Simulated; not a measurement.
## Ge (Fd-3m, 2 atoms in the cell): energy less the reference against strain, fitted and tested on a withheld row

System: Ge (Fd-3m, 2 atoms in the cell), 2 Ge in the cell. From the study “Ge (Fd-3m, 2 atoms in the cell): modes against biaxial strain in the (001) plane”.

Method: DFT r2SCAN, scalar-relativistic, plane waves, PAW; PAW set soft_1. Settings shared by all rows: cutoff 500 eV, 12×12×12 k-mesh, Gaussian occupations, smearing width 0.02 eV. The PAW files were made for PBE; the program adapts parts of them to the functional of the run, but their partial waves stay those of PBE, an approximation that was not tested in this session. Only the zone centre was solved, so an instability at another wavevector cannot show here. The k mesh is shifted off Γ, so the gap on the mesh misses a band edge that lies there. The shift also lowers the symmetry that the program can use, which splits degenerate modes slightly; labels are left out.

Stress is positive in compression; energies are extrapolated to zero smearing, and E0 is that at rest; the edges not held and the atoms are relaxed in each cell; all runs use 12×12×12 k points and Gaussian smearing of 0.02 eV.

The table, with one value held back:

| strain (%) | energy less the reference (meV/atom) |
| --- | --- |
| -4 | 35.12 |
| -3 | ? |
| -2 | 8.37 |
| -1 | 2.04 |
| 0 | 0.00 |
| 1 | 1.93 |
| 2 | 7.56 |
| 3 | 16.59 |
| 4 | 28.75 |

**Question.** Fit the rows given and predict the energy less the reference at strain = -3 %.

**Law.** Counted from rest, the energy starts with the square of the strain, and a cubic term holds the first anharmonic part. In symbols, E = c2 x² + c3 x³, x in %, with energy less the reference in meV/atom.

**Fit.** Least squares on 7 rows gives c2 = 1.9953 and c3 = -0.04985.

| strain (%) | computed | fit | computed − fit |
| --- | --- | --- | --- |
| -4 | 35.12 | 35.115 | 0.005 |
| -2 | 8.37 | 8.380 | -0.010 |
| -1 | 2.04 | 2.045 | -0.005 |
| 1 | 1.93 | 1.945 | -0.015 |
| 2 | 7.56 | 7.582 | -0.022 |
| 3 | 16.59 | 16.612 | -0.022 |
| 4 | 28.75 | 28.734 | 0.016 |

The cubic term is negative, so stretching costs less than compression of the same size.

**Prediction.** At strain = -3 % the law predicts 19.304 meV/atom. The computed value is 19.28 meV/atom, 0.024 below the prediction. The row lies between fitted rows, so this is an interpolation. The miss is 1.6 times the rms residual of the fit, 0.015.

Wall times in the study that this comes from, which may hold more runs than are used here (r2SCAN, Ge, 2 atoms, k-mesh 12×12×12, cutoff 500 eV), all on 4 threads of Arm Neoverse V2, shared host:

| run | runs | wall time |
| --- | --- | --- |
| cell relaxation | 10 | 6.1 to 35 s each |
| DFPT phonons | 9 | 38 s to 2.2 min each |

[Hosts, paths, dates, database ids (printed as entryN), source tags and the programs' standing remarks are cut or masked in the printed files.]
